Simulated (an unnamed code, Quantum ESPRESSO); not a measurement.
# Sr(100), 7 layers: vacuum level and surface dipole, part 4 of 6

Aim: the work function of each face of Sr(100), 7 layers, and how it moves with functional, pseudopotentials and boundary condition.

Quantum ESPRESSO 7.5; plane-wave DFT, PBE, GBRV ultrasoft pseudopotentials; cross-check by the unnamed code with PAW datasets.

So far. Step 8 (Self-consistent run: open boundaries by the effective …): The upper level is 2.523 eV against 2.520 eV from the periodic run.

**9. Ground state: vdW-DF-cx, GBRV ultrasoft**

Next, another level on the same atoms.

Level of this step: plane-wave DFT, vdW-DF-cx, GBRV ultrasoft pseudopotentials made under PBE (Quantum ESPRESSO 7.5). input_dft overrides the functional of the files.

Contents of gbrv-vdw-df-cx.in:

```
&control
  prefix = 'gbrv-vdw-df-cx'
  outdir = './out'
  pseudo_dir = './pseudo'
  calculation = 'scf'
  tprnfor = .true.
/
&system
  ibrav = 0
  nat = 7
  ntyp = 1
  ecutwfc = 40
  ecutrho = 200
  input_dft = 'vdw-df-cx'
  occupations = 'smearing'
  smearing = 'mv'
  degauss = 0.02
/
&electrons
  conv_thr = 1e-07
  mixing_beta = 0.4
  electron_maxstep = 120
  mixing_mode = 'local-TF'
/
ATOMIC_SPECIES
  Sr  87.6200  sr_pbe_v1.uspp.F.UPF
CELL_PARAMETERS angstrom
  4.29920922961421 0.00000000000000 0.00000000000000
  0.00000000000000 4.29920922961421 0.00000000000000
  0.00000000000000 0.00000000000000 34.24000000000000
ATOMIC_POSITIONS crystal
  Sr  0.000000000000 0.000000000000 0.234857702000
  Sr  0.500000000000 0.500000000000 0.321549154700
  Sr  0.000000000000 0.000000000000 0.411214953300
  Sr  0.500000000000 0.500000000000 0.500000000000
  Sr  0.000000000000 0.000000000000 0.588785046700
  Sr  0.500000000000 0.500000000000 0.678450845300
  Sr  0.000000000000 0.000000000000 0.765142298000
K_POINTS automatic
  6 6 1 0 0 0
```

Command:

```
> OMP_NUM_THREADS=1 mpirun -n 4 pw.x -nk 2 -in gbrv-vdw-df-cx.in > gbrv-vdw-df-cx.out
```

The program printed:

```text
[banner, memory and clock lines left out]
Program PWSCF v.7.5 starts
[citation notice left out]

[...]
Message from routine setup:
[...]
bravais-lattice index     =            0
     lattice parameter (alat)  =       8.1243  a.u.
     unit-cell volume          =    4270.7831 (a.u.)^3
     number of atoms/cell      =            7
     number of atomic types    =            1
     number of electrons       =        70.00
     number of Kohn-Sham states=           42
     kinetic-energy cutoff     =      40.0000  Ry
     charge density cutoff     =     200.0000  Ry
     scf convergence threshold =      1.0E-07
     mixing beta               =       0.4000
     number of iterations used =            8  local-TF  mixing
     Exchange-correlation= VDW-DF-CX
                           (   1   4  27   0   1   0   0)

[...]
PseudoPot. # 1 for Sr read from file:
     ./pseudo/sr_pbe_v1.uspp.F.UPF
     Pseudo is Ultrasoft + core correction, Zval = 10.0
     Generated by new atomic code, or converted to UPF format
     Using radial grid of  883 points,  6 beta functions with:
                l(1) =   0
                l(2) =   0
                l(3) =   1
                l(4) =   1
                l(5) =   2
                l(6) =   2
     Q(r) pseudized with  6 coefficients,  rinner =    1.400   1.400   1.400
                                                       1.400   1.400

     atomic species   valence    mass     pseudopotential
     Sr               10.00    87.62000     Sr( 1.00)

     16 Sym. Ops., with inversion, found

[...]
number of k points=    10  Marzari-Vanderbilt smearing, width (Ry)=  0.0200
[...]
Dense  grid:   203987 G-vectors     FFT dimensions: (  40,  40, 300)

     Smooth grid:   146161 G-vectors     FFT dimensions: (  36,  36, 270)

     Check: negative core charge=   -0.000001

     Initial potential from superposition of free atoms

     starting charge      69.7644, renormalised to      70.0000

     negative rho (up, down):  4.385E-01 0.000E+00

     %%%%%%%%%%%%%%%%%%%%%%%%%%%%%%%%%%%%%%%%%%%%%%%%%%%%%%%%%%%%%%%%%%%%%%%%
     %                                                                      %
     % You are using vdW-DF, which was implemented by the Thonhauser group. %
     % possible and the two reviews that describe the various versions:     %
     %                                                                      %
     %                                                                      %
     % If you are calculating stress with vdW-DF, please also cite:         %
     %                                                                      %
     %                                                                      %
     %%%%%%%%%%%%%%%%%%%%%%%%%%%%%%%%%%%%%%%%%%%%%%%%%%%%%%%%%%%%%%%%%%%%%%%%

     %%%%%%%%%%%%%%%%%%%%%%%%%%%%%%%%%%%%%%%%%%%%%%%%%%%%%%%%%%%%%%%%%%%%%%%%
     %                                                                      %
     %  vdW-DF NEWS:                                                        %
     %                                                                      %
     %  * vdW-DF3 is now available. DOI: 10.1021/acs.jctc.0c00471           %
     %    use with input_dft = 'vdW-DF3-opt1' or 'vdW-DF3-opt2'             %
     %                                                                      %
     %  * Unscreened and range-separated hybrid vdW-DF-cx functionals       %
     %    DOI: 10.1063/1.4986522 and 10.1088/1361-648X/ac2ad2               %
     %    use with input_dft = 'vdW-DF-cx0'    and 'vdW-DF-ahcx'            %
     %  * Unscreened and range-separated hybrid vdW-DF2-b86r functionals    %
     %    DOI: 10.1063/1.4986522 and DOI: 10.1103/PhysRevX.12.041003        %
     %    use with input_dft = 'vdW-DF2-br0' and 'vdW-DF2-ahbr'             %
     %                                                                      %
     %%%%%%%%%%%%%%%%%%%%%%%%%%%%%%%%%%%%%%%%%%%%%%%%%%%%%%%%%%%%%%%%%%%%%%%%

     Starting wfcs are   91 randomized atomic wfcs

     Self-consistent Calculation

     iteration #  1     ecut=    40.00 Ry     beta= 0.40
     Davidson diagonalization with overlap
     ethr =  1.00E-02,  avg # of iterations =  2.0

     negative rho (up, down):  4.394E-01 0.000E+00

     total energy              =    -490.64766597 Ry
     estimated scf accuracy    <       0.96489250 Ry

     iteration #  2     ecut=    40.00 Ry     beta= 0.40
[...]
negative rho (up, down):  4.433E-01 0.000E+00

[...]
total energy              =    -490.54417275 Ry
     estimated scf accuracy    <       0.61001393 Ry

     iteration #  3     ecut=    40.00 Ry     beta= 0.40
[...]
negative rho (up, down):  4.480E-01 0.000E+00

[...]
total energy              =    -490.58724469 Ry
     estimated scf accuracy    <       0.02845410 Ry

     iteration #  4     ecut=    40.00 Ry     beta= 0.40
[...]
negative rho (up, down):  4.535E-01 0.000E+00

[...]
total energy              =    -490.59023717 Ry
     estimated scf accuracy    <       0.01046813 Ry

     iteration #  5     ecut=    40.00 Ry     beta= 0.40
[...]
negative rho (up, down):  4.577E-01 0.000E+00

[...]
total energy              =    -490.59017475 Ry
     estimated scf accuracy    <       0.00500067 Ry

     iteration #  6     ecut=    40.00 Ry     beta= 0.40
[...]
negative rho (up, down):  4.559E-01 0.000E+00

[...]
total energy              =    -490.58817733 Ry
     estimated scf accuracy    <       0.00253377 Ry

[...]
iteration # 13     ecut=    40.00 Ry     beta= 0.40
[...]
negative rho (up, down):  4.558E-01 0.000E+00

[...]
total energy              =    -490.58939578 Ry
     estimated scf accuracy    <       0.00000349 Ry

     iteration # 14     ecut=    40.00 Ry     beta= 0.40
[...]
negative rho (up, down):  4.558E-01 0.000E+00

[...]
total energy              =    -490.58939722 Ry
     estimated scf accuracy    <       0.00000099 Ry

     iteration # 15     ecut=    40.00 Ry     beta= 0.40
[...]
negative rho (up, down):  4.558E-01 0.000E+00

[...]
total energy              =    -490.58939827 Ry
     estimated scf accuracy    <       0.00000017 Ry

     iteration # 16     ecut=    40.00 Ry     beta= 0.40
[...]
negative rho (up, down):  4.558E-01 0.000E+00

[...]
End of self-consistent calculation

          k = 0.0000 0.0000 0.0000 ( 18271 PWs)   bands (ev):

   -34.9323 -34.9323 -34.4327 -34.4315 -34.4022 -34.3524 -34.3524 -16.9671
   -16.9671 -16.8473 -16.8473 -16.8473 -16.8473 -16.4926 -16.4560 -16.3980
   -16.3980 -16.3852 -16.3852 -16.3841 -16.3460 -16.3437 -16.3437 -16.3326
   -16.3000 -16.3000 -16.2996 -16.2996  -1.3530  -1.1290  -0.7578  -0.2406
     0.3671   0.9441   1.3834   2.5676   2.5810   2.5864   2.6573   2.8567
     3.1952   3.2669

          k = 0.0000 0.1667 0.0000 ( 18227 PWs)   bands (ev):

   -34.9313 -34.9313 -34.4313 -34.4304 -34.4014 -34.3514 -34.3514 -16.9646
   -16.9646 -16.8715 -16.8715 -16.8452 -16.8452 -16.4841 -16.4613 -16.4260
   -16.4171 -16.3929 -16.3825 -16.3736 -16.3665 -16.3438 -16.3403 -16.3373
   -16.3218 -16.3186 -16.2988 -16.2986  -1.0670  -0.8514  -0.4927   0.0090
     0.6036   1.1794   1.6300   2.5444   2.6199   2.7047   2.7129   2.8090
     3.0998   3.2002

[...]
the Fermi energy is     2.1790 ev

!    total energy              =    -490.58939781 Ry
     estimated scf accuracy    <       0.00000006 Ry
     smearing contrib. (-TS)   =      -0.00632067 Ry
     internal energy E=F+TS    =    -490.58307714 Ry

     The total energy is F=E-TS. E is the sum of the following terms:
     one-electron contribution =   -1666.02938209 Ry
     hartree contribution      =     831.90554821 Ry
     xc contribution           =    -126.33497006 Ry
     ewald contribution        =     469.87572681 Ry

     convergence has been achieved in  16 iterations

     negative rho (up, down):  4.558E-01 0.000E+00

     Forces acting on atoms (cartesian axes, Ry/au):

     atom    1 type  1   force =     0.00000000    0.00000000    0.00260769
     atom    2 type  1   force =     0.00000000    0.00000000    0.00122184
     atom    3 type  1   force =     0.00000000    0.00000000   -0.00072393
     atom    4 type  1   force =     0.00000000    0.00000000    0.00000000
     atom    5 type  1   force =     0.00000000    0.00000000    0.00072393
     atom    6 type  1   force =     0.00000000    0.00000000   -0.00122184
     atom    7 type  1   force =     0.00000000    0.00000000   -0.00260769

     Total force =     0.004199     Total SCF correction =     0.000640
     SCF correction compared to forces is large: reduce conv_thr to get better values

[...]
```

Read from the output:

```
free energy  : -6674.8088 eV
Fermi energy : 2.179 eV
```

**10. SCF with pw.x: PBEsol, GBRV ultrasoft**

Level of this step: plane-wave DFT, PBEsol, GBRV ultrasoft pseudopotentials (Quantum ESPRESSO 7.5).

gbrv-pbesol.in is the input of step 9 with these lines changed:

```diff
@@ -1,3 +1,3 @@
 &control
-  prefix = 'gbrv-vdw-df-cx'
+  prefix = 'gbrv-pbesol'
   outdir = './out'
@@ -13,3 +13,2 @@
   ecutrho = 200
-  input_dft = 'vdw-df-cx'
   occupations = 'smearing'
@@ -25,3 +24,3 @@
 ATOMIC_SPECIES
-  Sr  87.6200  sr_pbe_v1.uspp.F.UPF
+  Sr  87.6200  sr_pbesol_v1.uspp.F.UPF
 CELL_PARAMETERS angstrom
```

Command:

```
> OMP_NUM_THREADS=1 mpirun -n 4 pw.x -nk 2 -in gbrv-pbesol.in > gbrv-pbesol.out
```

The program printed:

```text
[banner, memory and clock lines left out]
Program PWSCF v.7.5 starts
[citation notice left out]

[...]
Message from routine setup:
[...]
bravais-lattice index     =            0
     lattice parameter (alat)  =       8.1243  a.u.
     unit-cell volume          =    4270.7831 (a.u.)^3
     number of atoms/cell      =            7
     number of atomic types    =            1
     number of electrons       =        70.00
     number of Kohn-Sham states=           42
     kinetic-energy cutoff     =      40.0000  Ry
     charge density cutoff     =     200.0000  Ry
     scf convergence threshold =      1.0E-07
     mixing beta               =       0.4000
     number of iterations used =            8  local-TF  mixing
     Exchange-correlation= SLA  PW   PSX  PSC
                           (   1   4  10   8   0   0   0)

[...]
PseudoPot. # 1 for Sr read from file:
     ./pseudo/sr_pbesol_v1.uspp.F.UPF
     Pseudo is Ultrasoft + core correction, Zval = 10.0
     Generated by new atomic code, or converted to UPF format
     Using radial grid of  883 points,  6 beta functions with:
                l(1) =   0
                l(2) =   0
                l(3) =   1
                l(4) =   1
                l(5) =   2
                l(6) =   2
     Q(r) pseudized with  6 coefficients,  rinner =    1.400   1.400   1.400
                                                       1.400   1.400

     atomic species   valence    mass     pseudopotential
     Sr               10.00    87.62000     Sr( 1.00)

     16 Sym. Ops., with inversion, found

[...]
number of k points=    10  Marzari-Vanderbilt smearing, width (Ry)=  0.0200
[...]
Dense  grid:   203987 G-vectors     FFT dimensions: (  40,  40, 300)

     Smooth grid:   146161 G-vectors     FFT dimensions: (  36,  36, 270)

     Check: negative core charge=   -0.000001

     Initial potential from superposition of free atoms

     starting charge      69.7846, renormalised to      70.0000

     negative rho (up, down):  4.393E-01 0.000E+00
     Starting wfcs are   91 randomized atomic wfcs

     Self-consistent Calculation

     iteration #  1     ecut=    40.00 Ry     beta= 0.40
     Davidson diagonalization with overlap
     ethr =  1.00E-02,  avg # of iterations =  2.0

     negative rho (up, down):  4.405E-01 0.000E+00

     total energy              =    -490.40063716 Ry
     estimated scf accuracy    <       0.89951427 Ry

     iteration #  2     ecut=    40.00 Ry     beta= 0.40
[...]
negative rho (up, down):  4.462E-01 0.000E+00

[...]
total energy              =    -490.29802484 Ry
     estimated scf accuracy    <       0.57415175 Ry

     iteration #  3     ecut=    40.00 Ry     beta= 0.40
[...]
negative rho (up, down):  4.497E-01 0.000E+00

[...]
total energy              =    -490.34006923 Ry
     estimated scf accuracy    <       0.02649484 Ry

     iteration #  4     ecut=    40.00 Ry     beta= 0.40
[...]
negative rho (up, down):  4.551E-01 0.000E+00

[...]
total energy              =    -490.34268301 Ry
     estimated scf accuracy    <       0.00944640 Ry

     iteration #  5     ecut=    40.00 Ry     beta= 0.40
[...]
negative rho (up, down):  4.588E-01 0.000E+00

[...]
total energy              =    -490.34252924 Ry
     estimated scf accuracy    <       0.00488599 Ry

     iteration #  6     ecut=    40.00 Ry     beta= 0.40
[...]
negative rho (up, down):  4.571E-01 0.000E+00

[...]
total energy              =    -490.34257690 Ry
     estimated scf accuracy    <       0.00250450 Ry

[...]
iteration # 14     ecut=    40.00 Ry     beta= 0.40
[...]
negative rho (up, down):  4.570E-01 0.000E+00

[...]
total energy              =    -490.34259052 Ry
     estimated scf accuracy    <       0.00001315 Ry

     iteration # 15     ecut=    40.00 Ry     beta= 0.40
[...]
negative rho (up, down):  4.570E-01 0.000E+00

[...]
total energy              =    -490.34259242 Ry
     estimated scf accuracy    <       0.00000212 Ry

     iteration # 16     ecut=    40.00 Ry     beta= 0.40
[...]
negative rho (up, down):  4.569E-01 0.000E+00

[...]
total energy              =    -490.34259237 Ry
     estimated scf accuracy    <       0.00000093 Ry

     iteration # 17     ecut=    40.00 Ry     beta= 0.40
[...]
negative rho (up, down):  4.569E-01 0.000E+00

[...]
End of self-consistent calculation

          k = 0.0000 0.0000 0.0000 ( 18271 PWs)   bands (ev):

   -34.9079 -34.9079 -34.4208 -34.4196 -34.3902 -34.3362 -34.3362 -16.9387
   -16.9387 -16.8186 -16.8186 -16.8186 -16.8186 -16.4760 -16.4385 -16.3809
   -16.3809 -16.3680 -16.3680 -16.3652 -16.3262 -16.3262 -16.3247 -16.3126
   -16.2786 -16.2786 -16.2783 -16.2783  -1.3829  -1.1596  -0.7887  -0.2704
     0.3405   0.9235   1.3685   2.5508   2.6246   2.6270   2.6413   2.8400
     3.1783   3.2481

          k = 0.0000 0.1667 0.0000 ( 18227 PWs)   bands (ev):

   -34.9068 -34.9068 -34.4194 -34.4185 -34.3894 -34.3352 -34.3352 -16.9362
   -16.9362 -16.8431 -16.8431 -16.8165 -16.8165 -16.4675 -16.4441 -16.4085
   -16.4000 -16.3758 -16.3653 -16.3553 -16.3484 -16.3264 -16.3194 -16.3170
   -16.3007 -16.2979 -16.2774 -16.2772  -1.0967  -0.8817  -0.5235  -0.0207
     0.5769   1.1588   1.6160   2.5303   2.6080   2.7248   2.7374   2.7922
     3.0825   3.1851

[...]
the Fermi energy is     2.1636 ev

!    total energy              =    -490.34259250 Ry
     estimated scf accuracy    <       0.00000002 Ry
     smearing contrib. (-TS)   =      -0.00626442 Ry
     internal energy E=F+TS    =    -490.33632808 Ry

     The total energy is F=E-TS. E is the sum of the following terms:
     one-electron contribution =   -1666.55346443 Ry
     hartree contribution      =     832.16923435 Ry
     xc contribution           =    -125.82782481 Ry
     ewald contribution        =     469.87572681 Ry

     convergence has been achieved in  17 iterations

     negative rho (up, down):  4.569E-01 0.000E+00

     Forces acting on atoms (cartesian axes, Ry/au):

     atom    1 type  1   force =     0.00000000    0.00000000    0.00335658
     atom    2 type  1   force =     0.00000000    0.00000000    0.00065281
     atom    3 type  1   force =     0.00000000    0.00000000   -0.00070087
     atom    4 type  1   force =     0.00000000    0.00000000    0.00000000
     atom    5 type  1   force =     0.00000000    0.00000000    0.00070087
     atom    6 type  1   force =     0.00000000    0.00000000   -0.00065281
     atom    7 type  1   force =     0.00000000    0.00000000   -0.00335658

     Total force =     0.004936     Total SCF correction =     0.000369

[...]
```

This step gave:

| Property | Result |
| --- | --- |
| free energy | -6671.4508 eV |
| Fermi energy | 2.164 eV |

**11. Electrostatic potential**

Contents of gbrv-pbesol.pot.in:

```
&inputpp
  prefix = 'gbrv-pbesol'
  outdir = './out'
  filplot = 'gbrv-pbesol.pot.dat'
  plot_num = 11
/
```

Command:

```
> OMP_NUM_THREADS=1 mpirun -n 4 pp.x -in gbrv-pbesol.pot.in > gbrv-pbesol.pot.out
```

Read from the output:

* work function of the upper face: 2.560 eV
* slope of the potential above: 0.003788 eV/Å
* upper vacuum line continued to the top atoms, over the Fermi level: 2.540 eV
* work function of the lower face: 2.560 eV
* slope of the potential below: -0.002452 eV/Å
* lower vacuum line continued to the bottom atoms, over the Fermi level: 2.546 eV

The upper face goes from 2.520 eV (PBE, GBRV) to 2.560 eV, a change of +0.040 eV.

(Continued in part 5 of 6.)

[Logs are printed without paths, hosts, clocks, repeated set-up lines and the standing remarks that a program may print on its own settings, such as how far it seeks lower states.]

[Hosts, paths, dates, database ids (printed as entryN), source tags and the programs' standing remarks are cut or masked in the printed files.]

[Maps of the electrostatic potential energy from the unnamed code leave out the sawtooth potential of an applied field or a dipole correction, so their vacuum need not be flat; planar profiles and work functions include it.]
